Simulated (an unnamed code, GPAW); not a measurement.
# How Au3IO (model structure) absorbs and reflects light

Aim: the dielectric function of Au3IO (model structure), and the optical constants that follow from it. The cell was made here by substitution or stacking, whether or not such a phase is known. It was built so: All Ag replaced by Au and S replaced by O in the R3 structure of Ag3SI. The cell is first relaxed with the unnamed code.

Program: GPAW 26.7.0. Level of theory: DFT, PBE, plane-wave PAW (GPAW data sets), scalar-relativistic, RPA, optical limit. Results are calculated unless marked as measured.

Report form: the programs' logs are mostly left out.

### Step 1. Set-up

Symmetry: R3, No. 146, trigonal system. The conventional cell has a = 6.281 Å, b = 6.281 Å, c = 7.693 Å, α = 90.00°, β = 90.00°, γ = 120.00°. Nearest to Au lie 2 O at 2.30 to 2.32 Å and 4 Au at 2.75 to 2.84 Å and 4 I at 2.76 to 3.56 Å. Nearest to I lie 12 Au at 2.76 to 3.56 Å. Nearest to O lie 6 Au at 2.30 to 2.32 Å. All Ag replaced by Au and S replaced by O in the R3 structure of Ag3SI. Farther neighbours and most contacts between anions are not listed.

Coordinates:

```cif
data_structure
_symmetry_space_group_name_H-M 'R3:H'
_symmetry_Int_Tables_number 146
_cell_length_a 6.2812
_cell_length_b 6.2812
_cell_length_c 7.6929
_cell_angle_alpha 90.000
_cell_angle_beta 90.000
_cell_angle_gamma 120.000
_cell_volume 262.85
loop_
_atom_site_label
_atom_site_type_symbol
_atom_site_symmetry_multiplicity
_atom_site_Wyckoff_symbol
_atom_site_fract_x
_atom_site_fract_y
_atom_site_fract_z
_atom_site_occupancy
Au1 Au 9 b 0.41050 0.94900 0.47900 1
I1 I 3 a 0.00000 0.00000 0.50000 1
O1 O 3 a 0.00000 0.00000 0.03190 1
```

### Step 2. Relaxation

Spectra hang on bond lengths, so the cell is first brought to its minimum.

This step: DFT, PBE, plane-wave PAW, default files, scalar-relativistic, relaxation (unnamed code).

input.yaml reads:

```yaml
crystal:
  lattice:
    - [3.14060247, 1.81322768, 2.56429118]
    - [-3.14060247, 1.81322768, 2.56429118]
    - [0.0, -3.62645536, 2.56429118]
  atoms:
    - { symbol: Au, position: [0.8895, 0.0175, 0.53] }
    - { symbol: Au, position: [0.0175, 0.53, 0.8895] }
    - { symbol: Au, position: [0.53, 0.8895, 0.0175] }
    - { symbol: I, position: [0.5, 0.5, 0.5] }
    - { symbol: O, position: [0.0319, 0.0319, 0.0319] }
kpoints:
  mp_grid: { grid: [5, 5, 5] }
scf:
  occupations: { method: fermi_dirac, width: 0.05 }
hamiltonian:
  xc: pbe
output:
  forces: true
  stress: true
relax:
  f_tol: 0.02
  max_steps: 50
  cell: {}
```

Run with:

```
dft run input.yaml --threads 1 --pin off --max-ram 4096MiB --backend cpu --events-out ev --progress --plain --runs-dir out
```

Elapsed: 4.7 min, on 1 thread of Arm Neoverse V2, shared host; peak memory 0.4 GiB.

Relaxation path (22 of 32):

```csv
step,energy less that of the first step (eV),largest force component (eV/Å),pressure (GPa),volume (Å³)
1,0.0000,1.8692,20.57,87.62
2,-0.9947,0.5065,0.36,100.30
4,-1.1080,0.3634,0.08,100.06
5,-1.1684,0.2644,0.98,99.76
7,-1.2207,0.1153,-1.78,104.64
8,-1.2394,0.2469,0.08,103.13
10,-1.3363,0.4563,0.44,100.34
11,-1.5658,0.7959,-0.34,99.72
13,-1.8755,0.4293,0.03,98.86
14,-1.6355,1.7210,6.11,95.82
16,-1.9090,0.1970,1.59,99.18
17,-1.9191,0.1425,1.39,99.89
19,-2.1653,0.6450,1.63,107.02
20,-2.4964,0.1749,1.59,111.91
22,-2.5620,0.2510,-0.31,115.88
23,-2.5903,0.1699,0.49,115.84
25,-2.6049,0.0089,0.01,114.93
26*,-2.7472,0.0027,1.76,114.93
28,-2.7902,0.0391,-0.10,119.96
29,-2.7906,0.0113,-0.02,119.84
31,-2.7972,0.0088,0.03,119.62
32*,-2.7969,0.0088,0.03,119.62
```

Relaxation steps marked * repeat the geometry before them on a plane-wave basis chosen anew for their cell, so energy and pressure can jump there. Other such steps can lie between the rows shown. Relaxation steps 14, 21 were tried and not accepted.

The run keeps the 3 symmetry operations that it works with, so distortions that break them were not tested.

```csv
cell as run,before,after,change
a (Å),4.441,4.957,+11.6 %
b (Å),4.441,4.957,+11.6 %
c (Å),4.441,4.957,+11.6 %
α (°),90.00,96.08,+6.8 %
β (°),90.00,96.08,+6.8 %
γ (°),90.00,96.08,+6.8 %
volume (Å³/atom),17.52,23.92,+36.5 %
```

The atoms that moved most (Å, as changes of fractional coordinates times the final cell):

```csv
atom,dx,dy,dz,length
O5,0.000,0.000,1.067,1.067
Au2,0.236,-0.681,-0.593,0.933
Au3,-0.708,0.136,-0.593,0.933
Au1,0.472,0.545,-0.593,0.933
I4,0.000,0.000,0.711,0.711
```

The relaxed structure:

```
Au I O
1.0
     3.68656    2.12844    2.54074
    -3.68656    2.12844    2.54074
     0.00000   -4.25687    2.54074
Au I O
3 1 1
Cartesian
  3.6866 0.2196 3.0584
  -1.6531 -3.3025 3.0584
  -2.0335 3.0829 3.0584
  0.0000 0.0000 4.5222
  0.0000 0.0000 1.3101
```

The relaxation ends with a largest force component of 0.0088 eV/Å and a pressure of 0.03 GPa.

### Step 3. Ground state

The self-consistent density comes first; it also tells whether there is a gap, which decides the occupations and the need for a Drude term.

This step: DFT, PBE, plane-wave PAW (GPAW data sets), scalar-relativistic, ground state (GPAW 26.7.0).

gs.py reads:

```python
from ase import Atoms
from ase.dft.bandgap import bandgap
from gpaw import GPAW, PW, FermiDirac

atoms = Atoms(['Au', 'Au', 'Au', 'I', 'O'],
              cell=[[3.68655788, 2.12843518, 2.54074417],
                    [-3.68655788, 2.12843518, 2.54074417],
                    [0.00000000, -4.25687037, 2.54074417]],
              scaled_positions=[[0.91843890, 0.91843521, 0.36684888],
                                [0.91843521, 0.36684888, 0.91843890],
                                [0.36684888, 0.91843890, 0.91843521],
                                [0.59329429, 0.59329429, 0.59329429],
                                [0.17188272, 0.17188272, 0.17188272]],
              pbc=[True, True, True])
atoms.calc = GPAW(mode=PW(400), xc='PBE', kpts={'size': (5, 5, 5), 'gamma': True},
                  occupations=FermiDirac(0.05), maxiter=150, txt='gs.txt')
print('energy (eV)', atoms.get_potential_energy())
print('Fermi level (eV)', atoms.calc.get_fermi_level())
print('valence electrons', atoms.calc.get_number_of_electrons())
print('gap (eV)', bandgap(atoms.calc, output=None)[0])
print('direct gap (eV)', bandgap(atoms.calc, direct=True, output=None)[0])
atoms.calc.write('gs.gpw')
```

Run with:

```
OMP_NUM_THREADS=1 python gs.py
```

Read-outs, printed or worked out from the files:

| Quantity | Value |
| --- | --- |
| energy | -13.78 eV |
| Fermi energy | 5.239 eV |
| gap on the k-mesh | 1.362 eV |
| direct gap on the mesh | 1.362 eV |
| electrons | 46 |

There is a gap, 1.36 eV on this mesh (points off the mesh can give less), so no carriers' term is needed.

### Step 4. Bands for the response

At the fixed density, many empty bands are solved on the mesh of the response, since the spectrum sums over them.

This step: DFT, PBE, plane-wave PAW (GPAW data sets), scalar-relativistic, bands at fixed density (GPAW 26.7.0).

nscf.py reads:

```python
from ase.dft.bandgap import bandgap
from gpaw import GPAW, FermiDirac

calc = GPAW('gs.gpw').fixed_density(kpts={'size': (6, 6, 6), 'gamma': True}, nbands=53, convergence={'bands': 47},
                                    occupations=FermiDirac(0.001), txt='nscf.txt')
print('gap (eV)', bandgap(calc, output=None)[0])
print('direct gap (eV)', bandgap(calc, direct=True, output=None)[0])
calc.write('full.gpw', mode='all')
```

Run with:

```
OMP_NUM_THREADS=1 python nscf.py
```

This step gave:

| Quantity | Value |
| --- | --- |
| gap on the k-mesh | 1.302 eV |

### Step 5. Dielectric function, RPA

Local fields let the induced charge screen the field inside the cell, which as a rule lowers ε, most along directions where the density is uneven.

This step: DFT, PBE, plane-wave PAW (GPAW data sets), scalar-relativistic, RPA, optical limit (GPAW 26.7.0).

df.py reads:

```python
from gpaw.response.df import DielectricFunction

df = DielectricFunction('full.gpw', frequencies={'type': 'nonlinear', 'domega0': 0.03, 'omega2': 8},
                        ecut=30,
                        eta=0.05,
                        nbands=47,
                        txt='df.txt')
for direction in ['x', 'z']:
    df.get_dielectric_function(xc='RPA', direction=direction, filename=f'df_{direction}.csv')
```

Run with:

```
OMP_NUM_THREADS=1 python df.py
```

This step gave:

| Property | Result |
| --- | --- |
| electronic dielectric constant ε∞, mean over x, y and z (by symmetry where fewer were run) | 7.586 |

Some rows of df_x.csv (energy; Re and Im without local fields; Re and Im with them):

```text
0.000000, 8.652450, -0.000000, 7.889541, -0.000000
0.366838, 8.739060, 0.024143, 7.966326, 0.021398
0.747880, 9.038690, 0.056918, 8.231642, 0.050346
1.143969, 9.709160, 0.123492, 8.823038, 0.108522
1.556014, 11.358604, 1.015669, 10.252958, 0.876131
1.984998, 9.677972, 4.601780, 8.932350, 4.142603
2.431988, 10.350724, 5.026136, 9.431525, 4.533420
2.898142, 14.608227, 7.221120, 13.239987, 6.516686
3.384719, 7.177741, 8.935787, 6.664874, 7.957391
3.893091, 4.959502, 12.598970, 4.719273, 11.710204
4.424758, 3.383760, 10.064580, 3.109469, 8.885161
4.981356, 0.670583, 7.562794, 0.457366, 6.582434
5.564682, -0.085802, 5.674456, -0.156758, 4.904246
6.176709, 0.560055, 6.069655, 0.768040, 5.223641
6.819608, -0.856994, 4.553241, -0.572517, 4.061029
7.495775, -0.834170, 5.040387, -0.204853, 4.273837
8.207861, -2.051860, 3.112179, -1.519390, 2.938099
8.958808, -1.080396, 2.263349, -0.653899, 2.083517
9.751884, -0.726494, 1.724149, -0.403149, 1.529709
10.590737, -0.356364, 1.710932, -0.025263, 1.505515
11.479449, -0.161195, 1.546997, 0.098086, 1.451477
12.422601, -0.269831, 1.474177, 0.048599, 1.372308
13.425354, 0.105938, 1.220974, 0.287395, 1.118628
```

The Im ε has structure finer than the step of the table below, so its rows give means over 0.25 eV, whole bins alone (the curve runs from 0 to 13.7 eV). Peaks (eV: height): E ∥ x 1.949: 4.60, 2.356: 5.42, 3.139: 13.0, 3.893: 11.7, 4.516: 9.70, 6.334: 5.66; E ∥ z 1.949: 3.77, 2.356: 7.83, 2.663: 7.87, 3.220: 13.3, 3.594: 11.5, 4.425: 8.85, 5.029: 6.80.

Sum at mesh points, not converged in k; values under the direct gap are tails of Lorentzian lines. Table of Im ε by photon energy; means over each step:

```csv
photon energy (eV),E ∥ x,E ∥ z
0.25,0.0143,0.0133
0.50,0.0304,0.0281
0.75,0.0509,0.0471
1.00,0.0819,0.0751
1.25,0.147,0.128
1.50,0.574,0.332
1.75,1.77,1.94
2.00,3.58,2.67
2.25,3.62,4.26
2.50,4.77,6.30
2.75,4.18,5.15
3.00,8.76,6.72
3.25,10.4,11.3
3.50,9.41,10.3
3.75,9.80,8.13
4.00,10.1,4.69
4.25,8.54,5.46
4.50,9.19,8.02
4.75,8.20,5.48
5.00,6.95,5.62
5.25,6.74,4.79
5.50,5.09,2.98
5.75,5.05,2.81
6.00,4.07,3.00
6.25,5.34,2.89
6.50,4.29,3.10
6.75,4.15,2.69
7.00,3.47,2.15
7.25,3.71,2.09
7.50,4.13,1.89
7.75,3.87,1.80
8.00,3.62,2.04
8.25,2.89,2.00
8.50,2.32,1.74
8.75,2.40,1.55
9.00,2.19,1.68
9.25,2.14,2.00
9.50,1.63,1.84
9.75,1.55,2.22
10.00,1.54,2.10
10.25,1.47,2.06
10.50,1.40,1.71
10.75,1.40,1.55
11.00,1.43,1.65
11.25,1.34,1.52
11.50,1.42,1.52
11.75,1.25,1.71
12.00,1.26,1.48
12.25,1.38,1.64
12.50,1.35,1.76
12.75,1.14,1.64
13.00,1.17,1.58
13.25,1.11,1.36
13.50,1.17,1.51
```

The reflectivity at normal incidence has structure finer than the step of the table below, so its rows give means over 0.5 eV, whole bins alone (the curve runs from 0 to 13.7 eV). Peaks (eV: height): E ∥ x 3.10: 41.4, 3.94: 40.6, 4.79: 40.2, 5.17: 39.8, 6.39: 36.4, 8.21: 39.0, 9.35: 34.6; E ∥ z 1.84: 28.7, 2.32: 35.5, 3.22: 41.4, 3.64: 42.9, 4.52: 37.6, 5.17: 38.7, 6.55: 26.4.

Sum at mesh points, not converged in k. Reflectivity at normal incidence against photon energy; means over each step:

```csv
photon energy (eV),E ∥ x (%),E ∥ z (%)
0.5,22.9,20.7
1.0,24.1,21.9
1.5,27.1,25.2
2.0,29.1,27.5
2.5,30.0,30.9
3.0,36.3,32.9
3.5,35.0,38.7
4.0,37.2,27.8
4.5,36.5,34.7
5.0,37.0,32.6
5.5,34.5,30.5
6.0,29.1,21.2
6.5,32.2,21.7
7.0,28.2,20.1
7.5,28.9,14.8
8.0,34.6,13.3
8.5,32.8,12.5
9.0,30.1,9.70
9.5,30.7,11.8
10.0,23.6,14.6
10.5,20.2,14.0
11.0,18.0,11.3
11.5,17.0,10.3
12.0,14.4,10.6
12.5,16.8,12.2
13.0,14.2,12.8
```

The Im ε, E ∥ x has structure finer than the step of the table below, so its rows give means over 0.5 eV, whole bins alone (the curve runs from 0 to 13.7 eV). Peaks (eV: height): without local fields 1.95: 5.19, 2.36: 6.07, 3.14: 14.7, 3.89: 12.6, 4.52: 10.7, 6.28: 6.55; with local fields 1.95: 4.60, 2.36: 5.42, 3.14: 13.0, 3.89: 11.7, 4.52: 9.70, 6.33: 5.66.

Sum at mesh points, not converged in k; values under the direct gap are tails of Lorentzian lines. Table of Im ε, E ∥ x by photon energy; means over each step:

```csv
photon energy (eV),without local fields,with local fields
0.5,0.0350,0.0310
1.0,0.0970,0.0854
1.5,0.680,0.579
2.0,3.52,3.09
2.5,5.21,4.63
3.0,9.29,8.25
3.5,10.3,9.39
4.0,10.7,9.85
4.5,9.72,8.73
5.0,8.20,7.25
5.5,6.14,5.40
6.0,5.37,4.56
6.5,5.24,4.59
7.0,4.27,3.65
7.5,4.81,3.99
8.0,3.97,3.56
8.5,2.73,2.43
9.0,2.44,2.25
9.5,1.83,1.71
10.0,1.66,1.53
10.5,1.59,1.42
11.0,1.53,1.39
11.5,1.45,1.36
12.0,1.42,1.27
12.5,1.40,1.33
13.0,1.20,1.14
```

The loss function −Im 1/ε at q → 0 has structure finer than the step of the table below, so its rows give means over 0.25 eV, whole bins alone (the curve runs from 0 to 13.7 eV). Peaks (eV: height): E ∥ x 11.710: 0.826, 12.750: 0.927; E ∥ z 7.041: 0.522, 7.612: 0.566, 8.516: 0.553, 9.416: 0.472, 10.735: 0.602, 11.944: 0.605, 13.254: 0.670.

Sum at mesh points, not converged in k; values under the direct gap are tails of Lorentzian lines. The loss function −Im 1/ε at q → 0 by energy loss; means over each step:

```csv
energy loss (eV),E ∥ x,E ∥ z
0.25,2.3e-4,2.7e-4
0.50,4.7e-4,5.5e-4
0.75,7.5e-4,8.8e-4
1.00,0.00111,0.00130
1.25,0.00176,0.00194
1.50,0.00559,0.00396
1.75,0.0128,0.0178
2.00,0.0328,0.0313
2.25,0.0275,0.0261
2.50,0.0403,0.0567
2.75,0.0332,0.0660
3.00,0.0364,0.0425
3.25,0.0686,0.0700
3.50,0.0705,0.0859
3.75,0.0766,0.127
4.00,0.0922,0.198
4.25,0.108,0.128
4.50,0.103,0.122
4.75,0.122,0.186
5.00,0.143,0.175
5.25,0.147,0.196
5.50,0.194,0.316
5.75,0.197,0.351
6.00,0.241,0.330
6.25,0.184,0.338
6.50,0.229,0.320
6.75,0.239,0.370
7.00,0.285,0.466
7.25,0.269,0.465
7.50,0.240,0.512
7.75,0.251,0.470
8.00,0.256,0.421
8.25,0.285,0.463
8.50,0.369,0.522
8.75,0.382,0.505
9.00,0.417,0.409
9.25,0.404,0.395
9.50,0.512,0.414
9.75,0.604,0.382
10.00,0.623,0.428
10.25,0.663,0.461
10.50,0.710,0.558
10.75,0.712,0.564
11.00,0.701,0.525
11.25,0.743,0.570
11.50,0.704,0.507
11.75,0.800,0.512
12.00,0.776,0.559
12.25,0.707,0.492
12.50,0.741,0.508
12.75,0.872,0.555
13.00,0.839,0.599
13.25,0.875,0.652
13.50,0.817,0.564
```

From ε follow the optical constants at some laser and lamp lines:

```csv
wavelength (nm),n x,k x,R (%) x,1/α x,n z,k z,R (%) z,1/α z
1550,2.88,0.010,23.5,13 µm,2.71,0.009,21.2,13 µm
633,3.19,0.702,29.2,72 nm,2.99,0.609,26.5,83 nm
532,3.41,0.765,31.9,55 nm,3.50,1.108,34.9,38 nm
450,3.22,0.513,28.7,70 nm,2.65,0.784,24.0,46 nm
365,2.97,1.368,32.6,21 nm,2.77,1.726,35.6,17 nm
248,1.91,1.745,33.7,11 nm,1.98,1.521,29.3,13 nm
193,1.39,1.721,36.0,8.9 nm,1.39,1.145,20.8,13 nm
```

Below the direct gap, k and the depth come from the tails of the Lorentzian lines, not from transitions.

Rows near the edge hang on the gap, which this functional as a rule makes too small, and phonon-assisted absorption is left out.

### Step 6. Summary of results

```json
{
 "electronic dielectric constant ε∞, mean over x, y and z (by symmetry where fewer were run) (RPA)": "7.59"
}
```

In words: At this level (PBE, RPA) Au3IO has a mean ε∞ = 7.59 and n = 2.88 at 1550 nm (E ∥ x). The cell grew by 36.5 % in volume. On the mesh the gap is 1.30 eV and the least direct gap 1.36 eV, so on this mesh the band edges lie at different points. Local fields change the static value along x from 8.65 to 7.89 (-9 %). The static values by axis are 7.89 (x), 6.98 (z). Excitons and phonon-assisted transitions are missing; PBE gaps are as a rule too small, which pulls the onset down and ε∞ up. Spin-orbit coupling is left out although heavy atoms are present. The curves end at 14 eV, about where the summed bands run out. The cell grew by 37 % in the relaxation, which can come from the guessed start or, where layers or molecules are weakly bound, from the missing dispersion term; a larger cell lowers ε. In this version of GPAW the matrix elements of the optical limit are incomplete, which can lower ε − 1 by up to a tenth where first-row anions or d states rule, and shift it by more in d metals. The sum runs over mesh points 0.21 Å⁻¹ apart with no interpolation, so peaks are partly noise of the mesh and static values carry its error. Besides steps told in other documents, this task had 1 run with a known fault of program or setting; those not told in a step above aren't shown.

[Machine, clock and banner lines and Python warnings are left out of the logs.]

[Logs are printed without paths, hosts, clocks, repeated set-up lines and the standing remarks that a program may print on its own settings, such as how far it seeks lower states.]

[Hosts, paths, dates, database ids (printed as entryN), source tags and the programs' standing remarks are cut or masked in the printed files.]
